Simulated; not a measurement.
**Angle-resolved view of trilayer PbSnS2**

Aim: the bands that angle-resolved photoemission would see on trilayer PbSnS2, and the vacuum level.

Program: an electronic-structure code. Level of theory: DFT, PBEsol, plane-wave PAW, default files, scalar-relativistic, in the first sound run; inputs show where later runs differ. Results are calculated unless marked as measured.

Report form: the programs' logs are mostly left out.

### Step 1. Starting point

It takes space group Pmc2_1 (No. 26, orthorhombic). The conventional cell has a = 4.100 Å, b = 4.425 Å, c = 11.702 Å, α = 90.00°, β = 90.00°, γ = 90.00°. Pb has 5 S at 2.82 to 3.29 Å nearest. Sn has 3 S at 2.59 to 2.68 Å nearest. Nearest to S lie 1 Sn at 2.59 Å and 4 Pb at 2.82 to 3.29 Å. Nearest to S lie 2 Sn at 2.68 Å and 1 Pb at 2.82 Å. Farther neighbours and most contacts between anions are not listed.

### Step 2. The crystal that the slab is cut from

The crystal itself, as given and without relaxation, is the reference for what the surface changes.

input.yaml

```yaml
crystal:
  lattice:
    - [4.099936, 0.0, 0.0]
    - [0.0, 4.425351, 0.0]
    - [0.0, 0.0, 11.701743]
  atoms:
    - { symbol: Pb, position: [0.0, 0.860059, 0.117517] }
    - { symbol: Pb, position: [0.0, 0.139941, 0.617517] }
    - { symbol: Sn, position: [0.5, 0.62986, 0.872967] }
    - { symbol: Sn, position: [0.5, 0.37014, 0.372967] }
    - { symbol: S, position: [0.5, 0.713665, 0.654081] }
    - { symbol: S, position: [0.5, 0.286335, 0.154081] }
    - { symbol: S, position: [0.0, 0.758012, 0.355436] }
    - { symbol: S, position: [0.0, 0.241988, 0.855436] }
kpoints:
  mp_grid: { grid: [6, 6, 2] }
scf:
  occupations: { method: fermi_dirac, width: 0.02 }
  n_extra_bands: 4
hamiltonian:
  xc: pbesol
  pseudopotentials: { kind: paw }
output:
  forces: true
  stress: true
```

Started as:

```
$ dft run input.yaml --threads 4 --pin off --max-ram 14336MiB --backend cpu --events-out ev --progress --plain --runs-dir out
```

Wall time 7.1 s (4 threads of Arm Neoverse V1, shared host); peak memory 0.62 GiB.

Numbers from this step:

| Item | Value |
| --- | --- |
| free energy | -38952.8858 eV |
| Fermi energy | 7.693 eV |
| gap by band count | 0.8027 eV |
| symmetry operations | 4 |
| pressure | -2.839 GPa |

Forces of up to 0.17 eV/Å remain, so this geometry is not at rest at this level. At -2.8 GPa the cell is away from the equilibrium volume of this level: left free, it would shrink.

### Step 3. Relaxing the atoms

System of this step: SnPbS2. The cell holds 12 atoms: 3 Sn, 6 S and 3 Pb. Cell: a = 4.100 Å, b = 4.425 Å, c = 29.691 Å, α = 90.0°, β = 90.0°, γ = 90.0°. It derives from SnPbS2. How the cell was made: sheets cut from a layered crystal; 3 sheets. Regions: L1, 2 atoms (1 S and 1 Sn); L2, 2 atoms (1 Pb and 1 S); L3, 2 atoms (1 S and 1 Sn); in, 2 atoms (1 S and 1 Pb); rest, 4 atoms (1 Sn, 2 S and 1 Pb). Vacuum lies along c.

The cut or typed positions aren't at rest, and spectra shift with geometry, so the relaxation comes first. A dipole correction cancels the field between unlike faces. A dispersion term is on, which sets the spacing of the sheets.

input.yaml

```yaml
crystal:
  lattice:
    - [4.099936, 0.0, 0.0]
    - [0.0, 4.425351, 0.0]
    - [0.0, 0.0, 29.6909532494]
  atoms:
    - { symbol: Sn, position: [0.5, 0.62986, 0.747397804] }
    - { symbol: S, position: [0.0, 0.241988, 0.740488519] }
    - { symbol: S, position: [0.5, 0.713665, 0.661130863] }
    - { symbol: Pb, position: [0.0, 0.139941, 0.646720327] }
    - { symbol: Sn, position: [0.5, 0.37014, 0.550338738] }
    - { symbol: S, position: [0.0, 0.758012, 0.543429453] }
    - { symbol: S, position: [0.5, 0.286335, 0.464071797] }
    - { symbol: Pb, position: [0.0, 0.860059, 0.449661262] }
    - { symbol: Sn, position: [0.5, 0.62986, 0.353279673] }
    - { symbol: S, position: [0.0, 0.241988, 0.346370388] }
    - { symbol: S, position: [0.5, 0.713665, 0.267012732] }
    - { symbol: Pb, position: [0.0, 0.139941, 0.252602196] }
kpoints:
  mp_grid: { grid: [6, 6, 1] }
scf:
  occupations: { method: fermi_dirac, width: 0.02 }
  n_extra_bands: 11
hamiltonian:
  xc: pbesol
  pseudopotentials: { kind: paw }
  dispersion: d3bj
output:
  forces: true
  write_potential: true
  volumetric_format: []
efield:
  axis: 3
  dipole_correction: true
relax:
  f_tol: 0.03
  max_steps: 45
  cell: { fix: [c, alpha, beta] }
```

It took 2.6 min on 4 threads; peak memory 1.4 GiB.

The steps of the relaxation:

```tsv
step	energy less that of the first step (eV)	largest force component (eV/Å)	pressure (GPa)	volume (Å³)
1	0.0000	0.8306	-2.31	538.70
2	-0.4841	0.4190	-0.18	504.07
3	-0.6304	0.1361	-0.08	496.54
4	-0.6623	0.0888	0.30	487.22
5	-0.6791	0.0724	-0.08	497.02
6	-0.6838	0.0235	-0.03	495.73
7	-0.6844	0.0058	-0.01	495.46
8*	-0.6818	0.0057	-0.01	495.46
```

Relaxation steps marked * repeat the geometry before them on a plane-wave basis chosen anew for their cell, so energy and pressure can jump there.

Forces are held to the 2 operations that the run works with; a distortion that breaks them can't arise in this run.

```tsv
cell as run	before	after	change
a (Å)	4.100	4.057	-1.0 %
b (Å)	4.425	4.113	-7.1 %
```

The atoms that moved most (Å, along periodic axes as changes of fractional coordinates times the final cell, across vacuum about the mean position):

```tsv
atom	dx	dy	dz	length
Pb12	0.000	0.201	0.392	0.441
S3	0.000	-0.050	-0.360	0.364
Sn1	0.000	0.126	-0.338	0.361
S2	0.000	-0.129	-0.302	0.329
Sn9	0.000	0.074	0.281	0.291
S10	0.000	-0.099	0.263	0.281
S11	0.000	-0.031	0.249	0.251
Pb4	0.000	0.130	-0.191	0.231
```

This step gave:

```yaml
free_energy: -58432.5581 eV
fermi_energy: 3.851 eV
symmetry_operations: 2
pressure: -0.007854 GPa
gap_on_the_k_mesh: 0.4887 eV
ionisation_potential_upper_face: 4.679 eV
upper_vacuum_level_less_the_lowest_empty_level_kohn_sham_affinity: 4.190 eV
ionisation_potential_lower_face: 3.12 eV
```

The relaxation ends with a largest force component of 0.0057 eV/Å.

### Step 4. Layer-resolved bands, DOS and potential

This is the main run. States are solved along the surface zone's path and weighed by where they lie along the normal, since photoemission sees the top layers.

input.yaml

```yaml
crystal:
  lattice:
    - [4.0573999144, 0.0, 0.0]
    - [0.0, 4.1127640291, 0.0]
    - [0.0, 0.0, 29.6909532494]
  atoms:
    - { symbol: Sn, position: [0.5, 0.6605956841, 0.735998501] }
    - { symbol: S, position: [0.0, 0.2106075941, 0.7303086482] }
    - { symbol: S, position: [0.5, 0.7014702649, 0.6489941133] }
    - { symbol: Pb, position: [0.0, 0.1715778378, 0.6402742509] }
    - { symbol: Sn, position: [0.5, 0.3466241152, 0.5499319402] }
    - { symbol: S, position: [0.0, 0.7699855566, 0.5428716224] }
    - { symbol: S, position: [0.5, 0.28387456, 0.4622347921] }
    - { symbol: Pb, position: [0.0, 0.819984823, 0.4526861913] }
    - { symbol: Sn, position: [0.5, 0.6477701801, 0.362753796] }
    - { symbol: S, position: [0.0, 0.2179640089, 0.3552356001] }
    - { symbol: S, position: [0.5, 0.7062305149, 0.2754052349] }
    - { symbol: Pb, position: [0.0, 0.1887688607, 0.2658090615] }
kpoints:
  mp_grid: { grid: [6, 6, 1] }
scf:
  occupations: { method: fermi_dirac, width: 0.02 }
  n_extra_bands: 16
hamiltonian:
  xc: pbesol
  pseudopotentials: { kind: paw }
output:
  forces: true
  write_potential: true
  volumetric_format: []
  dos:
    projected: true
    de: 0.05
    e_range: [-30, 12]
    method: { smearing: { sigma: 0.12, scheme: gaussian } }
  eigenstates:
    kpoints:
      - [0.5, 0.0, 0.0]
      - [0.45, 0.0, 0.0]
      - [0.4, 0.0, 0.0]
      - [0.35, 0.0, 0.0]
      - [0.3, 0.0, 0.0]
      - [0.25, 0.0, 0.0]
      # [... 28 more points ...]
      - [0.5, 0.125, 0.0]
      - [0.5, 0.0625, 0.0]
    e_range: [-8.0, 6.0]
    unfold:
      supercell_matrix: [[1, 0, 0], [0, 1, 0], [0, 0, 1]]
      layers:
        axis: 3
        edges: [0.131088, 0.354937, 0.409539, 0.592268, 0.644634, 0.870719]
efield:
  axis: 3
  dipole_correction: true
```

Wall time 78 s (4 threads); peak memory 1.9 GiB; 5.2 min of CPU time.

This step gave:

* free energy: -58429.0699 eV
* Fermi energy: 3.850 eV
* gap on the k-mesh: 0.4886 eV
* zero of energy: valence-band maximum
* share of occupied states in no projected shell: 0.0038 of the occupied states in the window
* ionisation potential, upper face: 4.600 eV
* upper vacuum level less the lowest empty level (Kohn–Sham affinity): 4.246 eV
* ionisation potential, lower face: 3.041 eV
* gap on the path: 0.354 eV

A(k,E), total over k along the path and E. Zero: valence-band maximum.

Ten even steps from '_' (0.0 eV⁻¹) to '@' (7.5 eV⁻¹), each cell a mean:
```
--==++--####**##++##==++%%@@++**++==::--++**--**%%++====------++++%%@@**--
****%%@@**++++++==------..++##****%%%%##**++%%++____::**@@**====++--++++**
####****##++++--________::..**%%++====**##++##--::==++--..--==..==**++**##
@@%%%%==--::--..::..::::..----++%%%%@@%%++**..--==::__________--::--++**@@
++++==**::--________________::--**##%%++++==--::________________::++--**++
====--..::..::::..::::::::::::::::====++==__________________________==++==
....::::________________________--::::::________________________________..
....::--::..____..........__..::::::::--::..________________________::....
**++====--==--::::::::::::----====++++++++--::____________________::--++**
**++**====++==++--------==**++++++--======++==--::..__________..::++++****
##@@++######**++====--==******++**##%%##**++++++++++++====++====++++++**##
%%%%@@@@##++==**++++**++++++++%%%%##%%******##++========++======**%%++%%%%
####%%++**%%%%******++####%%@@****##****%%##++******==++++++==##**++##%%##
==--**####******####%%##**====****==--==**++%%%%##++++::__::==++##**##**==
==::..----==++**++**++**==++++==::::--::==##--==++**++====--++**==****====
__::..____::----****##++==::..____::....::==**++====++##**##++==**##::____
______::::..______::--::____..::..__________::++##**====++++++++++________
__________..::============::..________________..==++++****++**==__________
____________::..----::--::::______________________::++++**++--____________
________..::::--::______::::--::__________________::--::--::::____________
____::::__::::____________..--::::________..::--==----::::::__..::::______
::::__..--..__..::::::::::____::--==++====----::::--::--------::::__::..::
```
Columns: k along the path (Å⁻¹) from 0 to 3.08 (not evenly spaced); rows upwards: E (eV) from -7.46 to 3.36.

A(k,E), top over k along the path and E. Zero: valence-band maximum.

Ten even steps from '0' (0.01 eV⁻¹) to '9' (3.51 eV⁻¹), each cell a mean:
```
2341552211111416322232233433332133552
7657310100000131666633520001111213137
2332222000000014131224211100000022412
5321110011111101336552000000000001355
1211000000000000121100000000000000011
0000000000000000000000000000000000000
2222000000000000433300000000000000012
2223421111111124112233000000000000332
3312243222222332133332300000000004233
1132222200001323310002342100000134201
8943544556467433569832335555454443258
2367521123521125633474442211112244472
1111377421124663211135134410001532521
1110112466875200011112512352025114111
0001000011110001100001250125641132000
0000011111111100000000026101110430000
0000000002430000000000000642246100000
0000000341123000000000000014421000000
0000003000000300000000000000100000000
0000340000000033000000001343435100000
0044000000000001300002354100000233000
3300000122121000145452100000000000333
```
Columns: k along the path (Å⁻¹) from 0 to 3.08 (not evenly spaced); rows upwards: E (eV) from -7.46 to 3.36.

A(k,E), middle over k along the path and E. Zero: valence-band maximum.

Ten even steps from '0' (0.01 eV⁻¹) to '9' (3.69 eV⁻¹), each cell a mean:
```
1332345546345642332324143323222335531
3355532321211444255352430014743231343
6544422200001144411342511232023123136
3342212000000124564425012100000212423
5433120000000012559652210000000013275
1221101101111111121210000000000000211
0001000000000000000000000000000000000
0011100000000000332310000000000000000
5533222111111124123332000000000001245
4443343332223443434443321000000114464
2324333310012433322223334332222233422
9766654565655446557533433344544336359
4585343334454344764564442322222453474
1123666553334545211153456320012443521
3211112557674311122236213542115425433
0110011122221100021112641236763164100
0001200000000001100000058312222620000
0000011225441110000000001566556100000
0000000142123000000000000022321000000
0000003200000310000000000000000000000
0000030000000022100000022443430000000
0002400001111001234334421111113330000
```
Columns: k along the path (Å⁻¹) from 0 to 3.08 (not evenly spaced); rows upwards: E (eV) from -7.46 to 3.36.

A(k,E), bottom over k along the path and E. Zero: valence-band maximum.

Values in eV⁻¹, 12 rows by 16 columns, each cell a mean:
```
0.49 0.85 1.35 1.37 0.85 1.42 1.37 0.79 0.92 1.06 1.29 0.63 0.99 1.04 1.27 0.67
1.94 1.62 1.17 0.50 0.56 0.68 1.20 1.59 1.53 1.23 0.92 0.94 0.69 0.98 1.21 1.77
1.03 1.19 0.85 0.19 0.09 0.15 1.10 1.28 1.61 1.05 0.33 0.03 0.02 0.17 1.08 1.14
0.65 0.40 0.10 0.40 0.58 0.49 0.14 0.51 0.27 0.06 0.02 0.01 0.01 0.02 0.07 0.61
0.27 0.35 0.14 0.08 0.08 0.09 0.22 0.52 0.45 0.09 0.02 0.01 0.01 0.02 0.06 0.17
1.22 1.13 1.08 0.62 0.55 0.69 1.12 0.93 1.18 0.70 0.22 0.13 0.11 0.20 0.61 1.27
1.68 1.19 1.06 1.20 0.98 1.35 1.24 1.55 1.25 1.16 0.85 0.97 1.16 0.81 1.08 1.49
1.22 1.65 1.43 0.88 0.94 0.94 1.49 1.33 1.28 1.42 1.55 0.52 0.24 1.11 1.40 1.26
0.42 0.34 0.63 1.41 1.53 1.13 0.37 0.36 0.49 1.30 0.83 1.31 1.39 1.03 1.29 0.59
0.02 0.14 0.32 0.40 0.51 0.37 0.27 0.03 0.02 0.09 1.18 0.94 0.63 1.23 0.23 0.02
0.01 0.01 0.06 0.52 0.52 0.45 0.06 0.01 0.01 0.02 0.07 0.76 1.23 0.13 0.01 0.01
0.01 0.13 0.43 0.09 0.11 0.12 0.39 0.11 0.04 0.17 0.41 0.54 0.51 0.19 0.03 0.01
```
Columns: k along the path (Å⁻¹) from 0 to 3.08 (not evenly spaced); rows upwards: E (eV) from -7.46 to 3.36.

Peaks of A(k,E) at the labelled points: for each region the eleven nearest the zero at most, each over 6 % of that point's highest, and the highest may be left out; weight and spread sum the levels within three half widths or 0.3 eV, so near peaks share levels. Peaks of the spectral function, the first 40 of 172 rows:

```tsv
point	weight on	E (eV)	A (1/eV)	weight near the peak	rms spread of levels (eV)
X	total	-1.92	8.772	3	0.106
X	total	-1.74	8.181	4	0.153
X	total	-1.6	7.744	2	0.071
X	total	-1.22	13.23	2	0.002
X	total	-0.82	12.66	2	0.009
X	total	-0.04	6.59	1	0
X	total	0.6	6.831	2	0.13
X	total	0.86	6.978	2	0.13
X	total	1.22	8.746	2	0.04
X	total	1.28	8.733	2	0.04
X	total	1.7	18.61	4	0.05
X	top	-2.48	1.957	0.322	0.03
X	top	-2	4.736	1.995	0.109
X	top	-1.9	5.099	2.137	0.124
X	top	-1.74	5.778	2.137	0.124
X	top	-1.22	0.772	0.094	0.002
X	top	-0.82	3.758	0.608	0.007
X	top	-0.04	5.543	0.865	0
X	top	1.3	1.632	0.276	0.033
X	top	1.7	6.954	1.193	0.021
X	top	2	0.541	1.14	0.253
X	top	2.3	2.078	0.336	0.084
X	middle	-2	1.892	0.323	0.099
X	middle	-1.74	0.764	0.533	0.185
X	middle	-1.6	1.587	0.269	0.059
X	middle	-1.22	5.604	0.857	0.002
X	middle	-0.82	5.416	0.849	0.008
X	middle	-0.04	0.661	0.092	0
X	middle	0.6	0.806	0.368	0.117
X	middle	0.86	1.865	0.368	0.117
X	middle	1.3	5.417	1.207	0.04
X	middle	1.68	3.308	0.702	0.055
X	middle	1.8	2.217	1.009	0.14
X	bottom	-2.54	6.502	1.166	0.043
X	bottom	-2	0.721	0.17	0.127
X	bottom	-1.6	3.817	0.656	0.047
X	bottom	-1.22	3.987	0.611	0.002
X	bottom	0.6	5.105	1.137	0.121
X	bottom	0.86	2.509	1.137	0.121
X	bottom	1.22	1.786	0.271	0.024
```

The DOS has structure finer than the step of the table below, so its rows give means over 1 eV, whole bins alone (the curve runs from -23.6 to 3.16 eV). Peaks (eV: height): total -21.7: 42.2, -21.3: 42.2, -20.8: 39.7, -16.5: 37.9; S 3p -4.3: 4.07, -3.9: 6.11, -2.5: 7.67, -1.7: 7.54; S 3s -13.3: 3.65, -12.8: 7.76, -12.4: 7.05, -11.9: 5.86; Sn 5p -12.8: 0.794, -3.9: 1.28, 2.1: 2.66, 2.8: 3.08; Pb 6s -9.1: 2.07, -8.7: 3.29, -8.1: 2.60, -1.7: 0.654.

Table of DOS by E, zero at the valence-band maximum; means over each step; 7 of 9 lines; values in states/eV/cell:

```tsv
E (eV)	total	S 3p	S 3s	Sn 5p	Pb 6s	Pb 6p	Sn 5s
-23	0	0	0	0	0	0	0
-22	11.0	0.0150	0.0105	0.00109	4.5e-4	0.00276	8.0e-5
-21	19.0	0.0246	0.0166	0.00187	4.2e-4	0.00318	1.5e-4
-20	0.00143	0	0	0	0	0	0
-19	0	0	0	0	0	0	0
-18	1.83	0.00738	0.0180	0.00123	1.4e-4	0.00129	2.4e-4
-17	23.8	0.0731	0.119	0.0172	0.00145	0.0112	0.00405
-16	4.40	0.0107	0.0108	0.00335	2.2e-4	0.00138	8.5e-4
-15	0.0579	5.9e-4	0.0362	0.00228	0.00852	0.00317	0.00706
-14	1.94	0.0352	1.21	0.168	0.193	0.172	0.150
-13	6.12	0.0636	4.52	0.489	0.226	0.531	0.177
-12	3.88	0.0205	3.13	0.276	0.0631	0.222	0.0666
-11	1.9e-4	0	1.7e-4	9.1e-6	4.7e-6	8.2e-6	0
-10	0.0257	0.00685	0.00110	5.8e-4	0.0145	3.3e-4	0.00223
-9	3.17	0.723	0.175	0.0539	1.87	0.0615	0.280
-8	3.61	0.814	0.289	0.0962	1.66	0.0629	0.674
-7	3.55	1.09	0.337	0.0796	0.319	0.0736	1.63
-6	1.96	0.687	0.229	0.131	0.109	0.120	0.676
-5	3.93	2.23	0.0824	0.626	0.0790	0.713	0.153
-4	7.08	4.57	0.0965	1.02	0.119	1.07	0.120
-3	9.15	6.62	0.116	0.946	0.179	0.975	0.178
-2	9.10	6.71	0.0896	0.675	0.424	0.666	0.388
-1	5.35	3.31	0.0857	0.549	0.346	0.278	0.684
0	1.18	0.614	0.0364	0.174	0.0290	0.0888	0.216
1	3.46	0.407	0.316	1.07	0.0955	1.32	0.0876
2	7.15	1.18	0.454	2.22	0.0795	2.61	0.150
```

Sums over each group's atoms; a table of it gives point samples, which can step over narrow peaks. DOS of the group against E, zero at the valence-band maximum; 7 of 28 lines; values in states/eV:

```tsv
E (eV)	other layers: S 3p	middle: S 3p	layer 2: S 3p	layer 1: S 3p	layer 3: S 3p	other layers: S 3s	other layers: Sn 5p
-22	0.00503	1.3e-4	0	0	1.9e-6	0.00431	3.8e-4
-20	0	0	0	0	0	0	0
-18	0	0	0	0	0	0	0
-16	0	0	1.5e-5	1.1e-5	3.0e-6	0	0
-14	0.0184	0.00746	0.00111	6.3e-4	0.00571	0.514	0.101
-12	8.7e-5	5.6e-4	0.0117	0.00810	0.00258	0.00327	6.3e-4
-10	0	0	0	0	0	0	0
-8	0.116	0.0766	0.191	0.0848	0.111	0.0471	0.0305
-6	0.146	0.0625	0.0850	0.0755	0.0722	0.0156	0.0513
-4	2.41	0.712	0.881	0.572	0.774	0.0378	0.479
-2	1.65	0.929	1.24	1.38	0.904	0.0261	0.267
0	0.00175	0.00667	0.0760	0.272	0.0147	4.2e-4	0.00167
2	0.642	0.302	0.119	0.1000	0.237	0.144	0.861
```

Simulated valence spectra by photon energy, shown to 13 eV, since a deeper line would dwarf them at some energies; the 100 % can be that line's tail at the edge; this run's widths, added to any smearing of the DOS itself: Gaussian 0.6 eV, Lorentzian 0.2 eV plus 0.05 an eV of depth. Table of intensity by binding energy, zero at the valence-band maximum; values in % of the maximum within 13 eV:

```tsv
binding energy (eV)	21.2 eV	100 eV	1486.7 eV	5414.7 eV
-1	2.35	3.22	3.11	2.77
0	21.1	27.0	14.2	13.4
1	58.7	56.9	36.9	38.3
2	99.6	97.1	47.1	40.2
3	89.4	76.8	44.7	37.3
4	59.3	44.4	34.8	33.1
5	29.5	23.7	25.0	27.0
6	14.0	23.6	27.9	34.1
7	16.4	28.2	39.7	54.9
8	13.4	18.2	36.7	58.9
9	7.48	11.0	27.2	45.1
10	1.78	8.97	17.1	19.4
11	0.789	19.4	28.5	26.8
12	-	66.1	87.5	80.0
```

Maxima picked by a test of local sharpness, so broad peaks and shoulders can be missing; peaks within 0.45 eV of a curve's cut are left out. Valence peaks, by row:

```tsv
photon energy (eV)	binding energy (eV)	height (% of the maximum within 13 eV)	main shell	its share (%)
21.2	6.713	17.14	S 3p	85.24
21.2	1.913	100	S 3p	86.71
100	20.91	448.3	Sn 4d	98.76
100	16.56	285	Pb 5d	95.36
100	12.11	66.97	S 3s	83.35
100	6.613	32.54	S 3p	49.42
100	1.813	100	S 3p	94.02
1487	21.11	778	Sn 4d	98.14
1487	16.76	667.5	Pb 5d	96.38
1487	12.51	100	S 3s	69.23
1487	6.863	39.92	Sn 5s	48.69
1487	1.813	47.46	S 3p	50.79
5415	21.16	249.8	Sn 4d	92.78
5415	16.81	791.1	Pb 5d	98.75
5415	12.71	100	S 3s	62.12
5415	8.263	60.11	Pb 6s	58.15
5415	1.513	43.6	Sn 5s	30.06
```

The planar mean, electrostatic potential oscillates, so the rows of the table below give means over windows of 2.82 Å about each position, cut where the curve ends. Its maxima inside the range that stand out by 2 % of the span (Å: eV): 9.4: 1.35, 12.2: 1.58, 14.8: 1.72, 17.7: 2.06, 20.5: 2.16, 28.1: 4.60. Its minima: 8.0: -12.4, 10.4: -7.40, 13.7: -12.0, 15.9: -6.99, 19.2: -11.7, 21.4: -6.32.

From the valence-band maximum. Planar mean, electrostatic potential against z; means over each step:

```tsv
z (Å)	planar mean, electrostatic potential (eV)
1.41	3.25
4.23	3.03
7.05	-3.62
9.87	-3.80
12.69	-4.75
15.51	-3.18
18.33	-4.45
21.15	-2.59
23.97	3.79
26.79	4.60
```

[end of part 1 of 2]

[Logs are printed without paths, hosts, clocks, repeated set-up lines and the standing remarks that a program may print on its own settings, such as how far it seeks lower states.]

[Hosts, paths, dates, database ids (printed as entryN), source tags and the programs' standing remarks are cut or masked in the printed files.]

[Maps of the electrostatic potential energy from the program leave out the sawtooth potential of an applied field or a dipole correction, so their vacuum need not be flat; work functions include it.]
